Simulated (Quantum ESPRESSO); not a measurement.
# How the plane-wave cutoff moves the magnetism of Mn3Si

Wanted: the cheapest choice of the plane-wave cutoff that holds the magnetic results of Mn3Si.

Program: Quantum ESPRESSO 7.5. Level of theory: PBE; plane waves with GBRV 1.5 PBE potentials, no spin-orbit coupling (settings of the first rung). Results are calculated unless marked as measured.

This is a report of a sequence of runs, with most program output left out.

### 1. Starting point

Symmetry: Fm-3m, No. 225, cubic system. Conventional cell: a = 5.722 Å, b = 5.722 Å, c = 5.722 Å, α = 90.00°, β = 90.00°, γ = 90.00°. Mn has 8 Mn at 2.48 Å and 6 Si at 2.86 Å nearest. Mn has 4 Si at 2.48 Å and 4 Mn at 2.48 Å nearest. Nearest to Si lie 14 Mn at 2.48 to 2.86 Å. Farther neighbours are not listed.

Coordinates:

```cif
data_structure
_symmetry_space_group_name_H-M 'P 1'
_symmetry_Int_Tables_number 1
_cell_length_a 4.0461
_cell_length_b 4.0461
_cell_length_c 4.0461
_cell_angle_alpha 60.000
_cell_angle_beta 60.000
_cell_angle_gamma 60.000
_cell_volume 46.84
loop_
_atom_site_label
_atom_site_type_symbol
_atom_site_fract_x
_atom_site_fract_y
_atom_site_fract_z
_atom_site_occupancy
Mn1 Mn 0.50000 0.50000 0.50000 1
Mn2 Mn 0.25000 0.25000 0.25000 1
Mn3 Mn 0.75000 0.75000 0.75000 1
Si4 Si 0.00000 0.00000 0.00000 1
```

The cell comes from the Crystallography Open Database.

### 2. Rung 1, start ferro +++

File pw.in:

```
&CONTROL
  calculation = 'scf'
  prefix = 'pwscf'
  outdir = './tmp'
  pseudo_dir = './pseudo'
  disk_io = 'nowf'
/
&SYSTEM
  ibrav = 0
  celldm(1) = 8
  nat = 4
  ntyp = 2
  ecutwfc = 18
  ecutrho = 126
  nbnd = 39
  occupations = 'smearing'
  smearing = 'fd'
  degauss = 0.00734986
  nspin = 2
  starting_magnetization(1) = 0.2333
  starting_magnetization(2) = 0
/
&ELECTRONS
  conv_thr = 8d-09
  electron_maxstep = 150
  mixing_beta = 0.3
/
ATOMIC_SPECIES
Mn     54.9380 mn_pbe_v1.5.uspp.F.UPF
Si     28.0850 si_pbe_v1.uspp.F.UPF
CELL_PARAMETERS alat
   0.0000000000000    0.6758133053193    0.6758133053193
   0.6758133053193    0.0000000000000    0.6758133053193
   0.6758133053193    0.6758133053193    0.0000000000000
ATOMIC_POSITIONS crystal
Mn      0.5000000000    0.5000000000    0.5000000000
Mn      0.2500000000    0.2500000000    0.2500000000
Mn      0.7500000000    0.7500000000    0.7500000000
Si      0.0000000000    0.0000000000    0.0000000000
K_POINTS automatic
8 8 8 0 0 0
```

Launch:

```
$ OMP_NUM_THREADS=1 mpirun -n 2 pw.x -nk 2 -in pw.in > pw.out
```

The job ended after 2.8 min (2 MPI ranks of Arm Neoverse N1, shared host; peak memory 0.14 GiB).

Spin moment in the atom's sphere by atom:

```tsv
atom	spin moment in the atom's sphere (μB)
Mn1	2.71
Mn2	-0.80
Mn3	-0.80
Si4	0.03
```

Numbers from this step:

```yaml
magnetization: 1.124 μB
final_state: ferrimagnetic
```

The typed signs were not kept.

### 3. Rung 1, start ferri +--

File pw.in:

```
&CONTROL
  calculation = 'scf'
  prefix = 'pwscf'
  outdir = './tmp'
  pseudo_dir = './pseudo'
  disk_io = 'nowf'
/
&SYSTEM
  ibrav = 0
  celldm(1) = 8
  nat = 4
  ntyp = 3
  ecutwfc = 18
  ecutrho = 126
  nbnd = 35
  occupations = 'smearing'
  smearing = 'fd'
  degauss = 0.00734986
  nspin = 2
  starting_magnetization(1) = 0.2333
  starting_magnetization(2) = -0.2333
  starting_magnetization(3) = 0
/
&ELECTRONS
  conv_thr = 8d-09
  electron_maxstep = 150
  mixing_beta = 0.3
/
ATOMIC_SPECIES
Mn1    54.9380 mn_pbe_v1.5.uspp.F.UPF
Mn2    54.9380 mn_pbe_v1.5.uspp.F.UPF
Si     28.0850 si_pbe_v1.uspp.F.UPF
CELL_PARAMETERS alat
   0.0000000000000    0.6758133053193    0.6758133053193
   0.6758133053193    0.0000000000000    0.6758133053193
   0.6758133053193    0.6758133053193    0.0000000000000
ATOMIC_POSITIONS crystal
Mn1     0.5000000000    0.5000000000    0.5000000000
Mn2     0.2500000000    0.2500000000    0.2500000000
Mn2     0.7500000000    0.7500000000    0.7500000000
Si      0.0000000000    0.0000000000    0.0000000000
K_POINTS automatic
8 8 8 0 0 0
```

It took 33 s on 2 MPI ranks; peak memory 0.14 GiB.

Spin moment in the atom's sphere by atom:

```tsv
atom	spin moment in the atom's sphere (μB)
Mn1	2.71
Mn2	-0.80
Mn3	-0.80
Si4	0.03
```

This step gave:

| Property | Result |
| --- | --- |
| magnetization | 1.124 μB |
| final state | ferrimagnetic |

### 4. Rung 2, start ferro +++

File pw.in:

```
&CONTROL
  calculation = 'scf'
  prefix = 'pwscf'
  outdir = './tmp'
  pseudo_dir = './pseudo'
  disk_io = 'nowf'
/
&SYSTEM
  ibrav = 0
  celldm(1) = 8
  nat = 4
  ntyp = 2
  ecutwfc = 24
  ecutrho = 168
  nbnd = 39
  occupations = 'smearing'
  smearing = 'fd'
  degauss = 0.00734986
  nspin = 2
  starting_magnetization(1) = 0.2333
  starting_magnetization(2) = 0
/
&ELECTRONS
  conv_thr = 8d-09
  electron_maxstep = 150
  mixing_beta = 0.3
/
ATOMIC_SPECIES
Mn     54.9380 mn_pbe_v1.5.uspp.F.UPF
Si     28.0850 si_pbe_v1.uspp.F.UPF
CELL_PARAMETERS alat
   0.0000000000000    0.6758133053193    0.6758133053193
   0.6758133053193    0.0000000000000    0.6758133053193
   0.6758133053193    0.6758133053193    0.0000000000000
ATOMIC_POSITIONS crystal
Mn      0.5000000000    0.5000000000    0.5000000000
Mn      0.2500000000    0.2500000000    0.2500000000
Mn      0.7500000000    0.7500000000    0.7500000000
Si      0.0000000000    0.0000000000    0.0000000000
K_POINTS automatic
8 8 8 0 0 0
```

The job ended after 3.5 min (2 MPI ranks; peak memory 0.16 GiB).

Numbers from this step:

| Quantity | Value |
| --- | --- |
| magnetization | 1.033 μB |
| final state | ferrimagnetic |
| largest moment | 2.597 μB |

The typed signs were not kept.

### 5. Rung 2, start ferri +--

File pw.in:

```
&CONTROL
  calculation = 'scf'
  prefix = 'pwscf'
  outdir = './tmp'
  pseudo_dir = './pseudo'
  disk_io = 'nowf'
/
&SYSTEM
  ibrav = 0
  celldm(1) = 8
  nat = 4
  ntyp = 3
  ecutwfc = 24
  ecutrho = 168
  nbnd = 35
  occupations = 'smearing'
  smearing = 'fd'
  degauss = 0.00734986
  nspin = 2
  starting_magnetization(1) = 0.2333
  starting_magnetization(2) = -0.2333
  starting_magnetization(3) = 0
/
&ELECTRONS
  conv_thr = 8d-09
  electron_maxstep = 150
  mixing_beta = 0.3
/
ATOMIC_SPECIES
Mn1    54.9380 mn_pbe_v1.5.uspp.F.UPF
Mn2    54.9380 mn_pbe_v1.5.uspp.F.UPF
Si     28.0850 si_pbe_v1.uspp.F.UPF
CELL_PARAMETERS alat
   0.0000000000000    0.6758133053193    0.6758133053193
   0.6758133053193    0.0000000000000    0.6758133053193
   0.6758133053193    0.6758133053193    0.0000000000000
ATOMIC_POSITIONS crystal
Mn1     0.5000000000    0.5000000000    0.5000000000
Mn2     0.2500000000    0.2500000000    0.2500000000
Mn2     0.7500000000    0.7500000000    0.7500000000
Si      0.0000000000    0.0000000000    0.0000000000
K_POINTS automatic
8 8 8 0 0 0
```

It took 55 s on 2 MPI ranks; peak memory 0.16 GiB.

This step gave:

```yaml
magnetization: 1.034 μB
final_state: ferrimagnetic
largest_moment: 2.597 μB
```

### 6. Rung 3, start ferro +++

File pw.in:

```
&CONTROL
  calculation = 'scf'
  prefix = 'pwscf'
  outdir = './tmp'
  pseudo_dir = './pseudo'
  disk_io = 'nowf'
/
&SYSTEM
  ibrav = 0
  celldm(1) = 8
  nat = 4
  ntyp = 2
  ecutwfc = 32
  ecutrho = 224
  nbnd = 39
  occupations = 'smearing'
  smearing = 'fd'
  degauss = 0.00734986
  nspin = 2
  starting_magnetization(1) = 0.2333
  starting_magnetization(2) = 0
/
&ELECTRONS
  conv_thr = 8d-09
  electron_maxstep = 150
  mixing_beta = 0.3
/
ATOMIC_SPECIES
Mn     54.9380 mn_pbe_v1.5.uspp.F.UPF
Si     28.0850 si_pbe_v1.uspp.F.UPF
CELL_PARAMETERS alat
   0.0000000000000    0.6758133053193    0.6758133053193
   0.6758133053193    0.0000000000000    0.6758133053193
   0.6758133053193    0.6758133053193    0.0000000000000
ATOMIC_POSITIONS crystal
Mn      0.5000000000    0.5000000000    0.5000000000
Mn      0.2500000000    0.2500000000    0.2500000000
Mn      0.7500000000    0.7500000000    0.7500000000
Si      0.0000000000    0.0000000000    0.0000000000
K_POINTS automatic
8 8 8 0 0 0
```

The job ended after 2.1 min (2 MPI ranks; peak memory 0.21 GiB; 4.3 min of CPU time).

Numbers from this step:

| Item | Value |
| --- | --- |
| magnetization | 1.025 μB |
| final state | ferrimagnetic |
| largest moment | 2.614 μB |

The typed signs were not kept.

### 7. Rung 3, start ferri +--

File pw.in:

```
&CONTROL
  calculation = 'scf'
  prefix = 'pwscf'
  outdir = './tmp'
  pseudo_dir = './pseudo'
  disk_io = 'nowf'
/
&SYSTEM
  ibrav = 0
  celldm(1) = 8
  nat = 4
  ntyp = 3
  ecutwfc = 32
  ecutrho = 224
  nbnd = 35
  occupations = 'smearing'
  smearing = 'fd'
  degauss = 0.00734986
  nspin = 2
  starting_magnetization(1) = 0.2333
  starting_magnetization(2) = -0.2333
  starting_magnetization(3) = 0
/
&ELECTRONS
  conv_thr = 8d-09
  electron_maxstep = 150
  mixing_beta = 0.3
/
ATOMIC_SPECIES
Mn1    54.9380 mn_pbe_v1.5.uspp.F.UPF
Mn2    54.9380 mn_pbe_v1.5.uspp.F.UPF
Si     28.0850 si_pbe_v1.uspp.F.UPF
CELL_PARAMETERS alat
   0.0000000000000    0.6758133053193    0.6758133053193
   0.6758133053193    0.0000000000000    0.6758133053193
   0.6758133053193    0.6758133053193    0.0000000000000
ATOMIC_POSITIONS crystal
Mn1     0.5000000000    0.5000000000    0.5000000000
Mn2     0.2500000000    0.2500000000    0.2500000000
Mn2     0.7500000000    0.7500000000    0.7500000000
Si      0.0000000000    0.0000000000    0.0000000000
K_POINTS automatic
8 8 8 0 0 0
```

Wall time 68 s (2 MPI ranks); peak memory 0.21 GiB; 2.2 min of CPU time.

This step gave:

* magnetization: 1.025 μB
* final state: ferrimagnetic
* largest moment: 2.614 μB

### 8. Rung 4, start ferro +++

File pw.in:

```
&CONTROL
  calculation = 'scf'
  prefix = 'pwscf'
  outdir = './tmp'
  pseudo_dir = './pseudo'
  disk_io = 'nowf'
/
&SYSTEM
  ibrav = 0
  celldm(1) = 8
  nat = 4
  ntyp = 2
  ecutwfc = 40
  ecutrho = 280
  nbnd = 39
  occupations = 'smearing'
  smearing = 'fd'
  degauss = 0.00734986
  nspin = 2
  starting_magnetization(1) = 0.2333
  starting_magnetization(2) = 0
/
&ELECTRONS
  conv_thr = 8d-09
  electron_maxstep = 150
  mixing_beta = 0.3
/
ATOMIC_SPECIES
Mn     54.9380 mn_pbe_v1.5.uspp.F.UPF
Si     28.0850 si_pbe_v1.uspp.F.UPF
CELL_PARAMETERS alat
   0.0000000000000    0.6758133053193    0.6758133053193
   0.6758133053193    0.0000000000000    0.6758133053193
   0.6758133053193    0.6758133053193    0.0000000000000
ATOMIC_POSITIONS crystal
Mn      0.5000000000    0.5000000000    0.5000000000
Mn      0.2500000000    0.2500000000    0.2500000000
Mn      0.7500000000    0.7500000000    0.7500000000
Si      0.0000000000    0.0000000000    0.0000000000
K_POINTS automatic
8 8 8 0 0 0
```

Run time: 3 min. Hardware: 2 MPI ranks; peak memory 0.25 GiB.

Numbers from this step:

```yaml
magnetization: 1.027 μB
final_state: ferrimagnetic
largest_moment: 2.606 μB
```

The typed signs were not kept.

### 9. Rung 4, start ferri +--

File pw.in:

```
&CONTROL
  calculation = 'scf'
  prefix = 'pwscf'
  outdir = './tmp'
  pseudo_dir = './pseudo'
  disk_io = 'nowf'
/
&SYSTEM
  ibrav = 0
  celldm(1) = 8
  nat = 4
  ntyp = 3
  ecutwfc = 40
  ecutrho = 280
  nbnd = 35
  occupations = 'smearing'
  smearing = 'fd'
  degauss = 0.00734986
  nspin = 2
  starting_magnetization(1) = 0.2333
  starting_magnetization(2) = -0.2333
  starting_magnetization(3) = 0
/
&ELECTRONS
  conv_thr = 8d-09
  electron_maxstep = 150
  mixing_beta = 0.3
/
ATOMIC_SPECIES
Mn1    54.9380 mn_pbe_v1.5.uspp.F.UPF
Mn2    54.9380 mn_pbe_v1.5.uspp.F.UPF
Si     28.0850 si_pbe_v1.uspp.F.UPF
CELL_PARAMETERS alat
   0.0000000000000    0.6758133053193    0.6758133053193
   0.6758133053193    0.0000000000000    0.6758133053193
   0.6758133053193    0.6758133053193    0.0000000000000
ATOMIC_POSITIONS crystal
Mn1     0.5000000000    0.5000000000    0.5000000000
Mn2     0.2500000000    0.2500000000    0.2500000000
Mn2     0.7500000000    0.7500000000    0.7500000000
Si      0.0000000000    0.0000000000    0.0000000000
K_POINTS automatic
8 8 8 0 0 0
```

The job ended after 81 s (2 MPI ranks; peak memory 0.25 GiB; 2.4 min of CPU time).

Numbers from this step:

- magnetization: 1.027 μB
- final state: ferrimagnetic
- largest moment: 2.605 μB

### 10. Rung 5, start ferro +++

File pw.in:

```
&CONTROL
  calculation = 'scf'
  prefix = 'pwscf'
  outdir = './tmp'
  pseudo_dir = './pseudo'
  disk_io = 'nowf'
/
&SYSTEM
  ibrav = 0
  celldm(1) = 8
  nat = 4
  ntyp = 2
  ecutwfc = 56
  ecutrho = 392
  nbnd = 39
  occupations = 'smearing'
  smearing = 'fd'
  degauss = 0.00734986
  nspin = 2
  starting_magnetization(1) = 0.2333
  starting_magnetization(2) = 0
/
&ELECTRONS
  conv_thr = 8d-09
  electron_maxstep = 150
  mixing_beta = 0.3
/
ATOMIC_SPECIES
Mn     54.9380 mn_pbe_v1.5.uspp.F.UPF
Si     28.0850 si_pbe_v1.uspp.F.UPF
CELL_PARAMETERS alat
   0.0000000000000    0.6758133053193    0.6758133053193
   0.6758133053193    0.0000000000000    0.6758133053193
   0.6758133053193    0.6758133053193    0.0000000000000
ATOMIC_POSITIONS crystal
Mn      0.5000000000    0.5000000000    0.5000000000
Mn      0.2500000000    0.2500000000    0.2500000000
Mn      0.7500000000    0.7500000000    0.7500000000
Si      0.0000000000    0.0000000000    0.0000000000
K_POINTS automatic
8 8 8 0 0 0
```

Elapsed: 11 min, on 2 MPI ranks; peak memory 0.35 GiB; 22 min of CPU time.

This step gave:

* magnetization: 1.026 μB
* final state: ferrimagnetic
* largest moment: 2.606 μB

The typed signs were not kept.

### 11. Rung 5, start ferri +--

File pw.in:

```
&CONTROL
  calculation = 'scf'
  prefix = 'pwscf'
  outdir = './tmp'
  pseudo_dir = './pseudo'
  disk_io = 'nowf'
/
&SYSTEM
  ibrav = 0
  celldm(1) = 8
  nat = 4
  ntyp = 3
  ecutwfc = 56
  ecutrho = 392
  nbnd = 35
  occupations = 'smearing'
  smearing = 'fd'
  degauss = 0.00734986
  nspin = 2
  starting_magnetization(1) = 0.2333
  starting_magnetization(2) = -0.2333
  starting_magnetization(3) = 0
/
&ELECTRONS
  conv_thr = 8d-09
  electron_maxstep = 150
  mixing_beta = 0.3
/
ATOMIC_SPECIES
Mn1    54.9380 mn_pbe_v1.5.uspp.F.UPF
Mn2    54.9380 mn_pbe_v1.5.uspp.F.UPF
Si     28.0850 si_pbe_v1.uspp.F.UPF
CELL_PARAMETERS alat
   0.0000000000000    0.6758133053193    0.6758133053193
   0.6758133053193    0.0000000000000    0.6758133053193
   0.6758133053193    0.6758133053193    0.0000000000000
ATOMIC_POSITIONS crystal
Mn1     0.5000000000    0.5000000000    0.5000000000
Mn2     0.2500000000    0.2500000000    0.2500000000
Mn2     0.7500000000    0.7500000000    0.7500000000
Si      0.0000000000    0.0000000000    0.0000000000
K_POINTS automatic
8 8 8 0 0 0
```

It took 2.6 min on 2 MPI ranks; peak memory 0.35 GiB; 5.2 min of CPU time.

Read from the output:

```yaml
magnetization: 1.026 μB
final_state: ferrimagnetic
largest_moment: 2.606 μB
```

### 12. The rungs together

Ferrimagnetic means that a moment over 0.15 μB on a transition or rare-earth metal, induced ones included, opposes the net moment. Ladder, by row:

```tsv
rung	cutoff (eV)	state from the first start	state from the second start	second less first (meV a seeded atom)	moment, first (μB)	moment, second (μB)	CPU time (s)
1	245	ferrimagnetic	ferrimagnetic	0	2.708	2.709	402.6
2	327	ferrimagnetic	ferrimagnetic	0	2.597	2.597	517.2
3	435	ferrimagnetic	ferrimagnetic	0	2.614	2.614	384.8
4	544	ferrimagnetic	ferrimagnetic	0	2.606	2.605	474.9
5	762	ferrimagnetic	ferrimagnetic	0	2.606	2.606	1631
```

### 13. Summary of results

- range of the largest moment, first start: 2.60 to 2.71 μB; second start 2.60 to 2.71 μB
- range of CPU time: 6.4 min to 27 min

The two starts end within 0.5 meV of each other at every rung, so their difference tests nothing. The largest moment of the first start lies between 2.60 and 2.71 μB. Energies are free energies at an electronic temperature of 1160 K, which lowers moments and differences where the moments are itinerant.

[Logs and program files are shortened in this print: banners, set-up blocks, solver, clock and traceback lines can be left out without a mark of their own.]

[Logs are printed without paths, hosts, clocks, repeated set-up lines and the standing remarks that a program may print on its own settings, such as how far it seeks lower states.]

[Hosts, paths, dates, database ids (printed as entryN), source tags and the programs' standing remarks are cut or masked in the printed files.]

[Where a cell is said to come from a database of computed structures, the database is the Materials Project.]
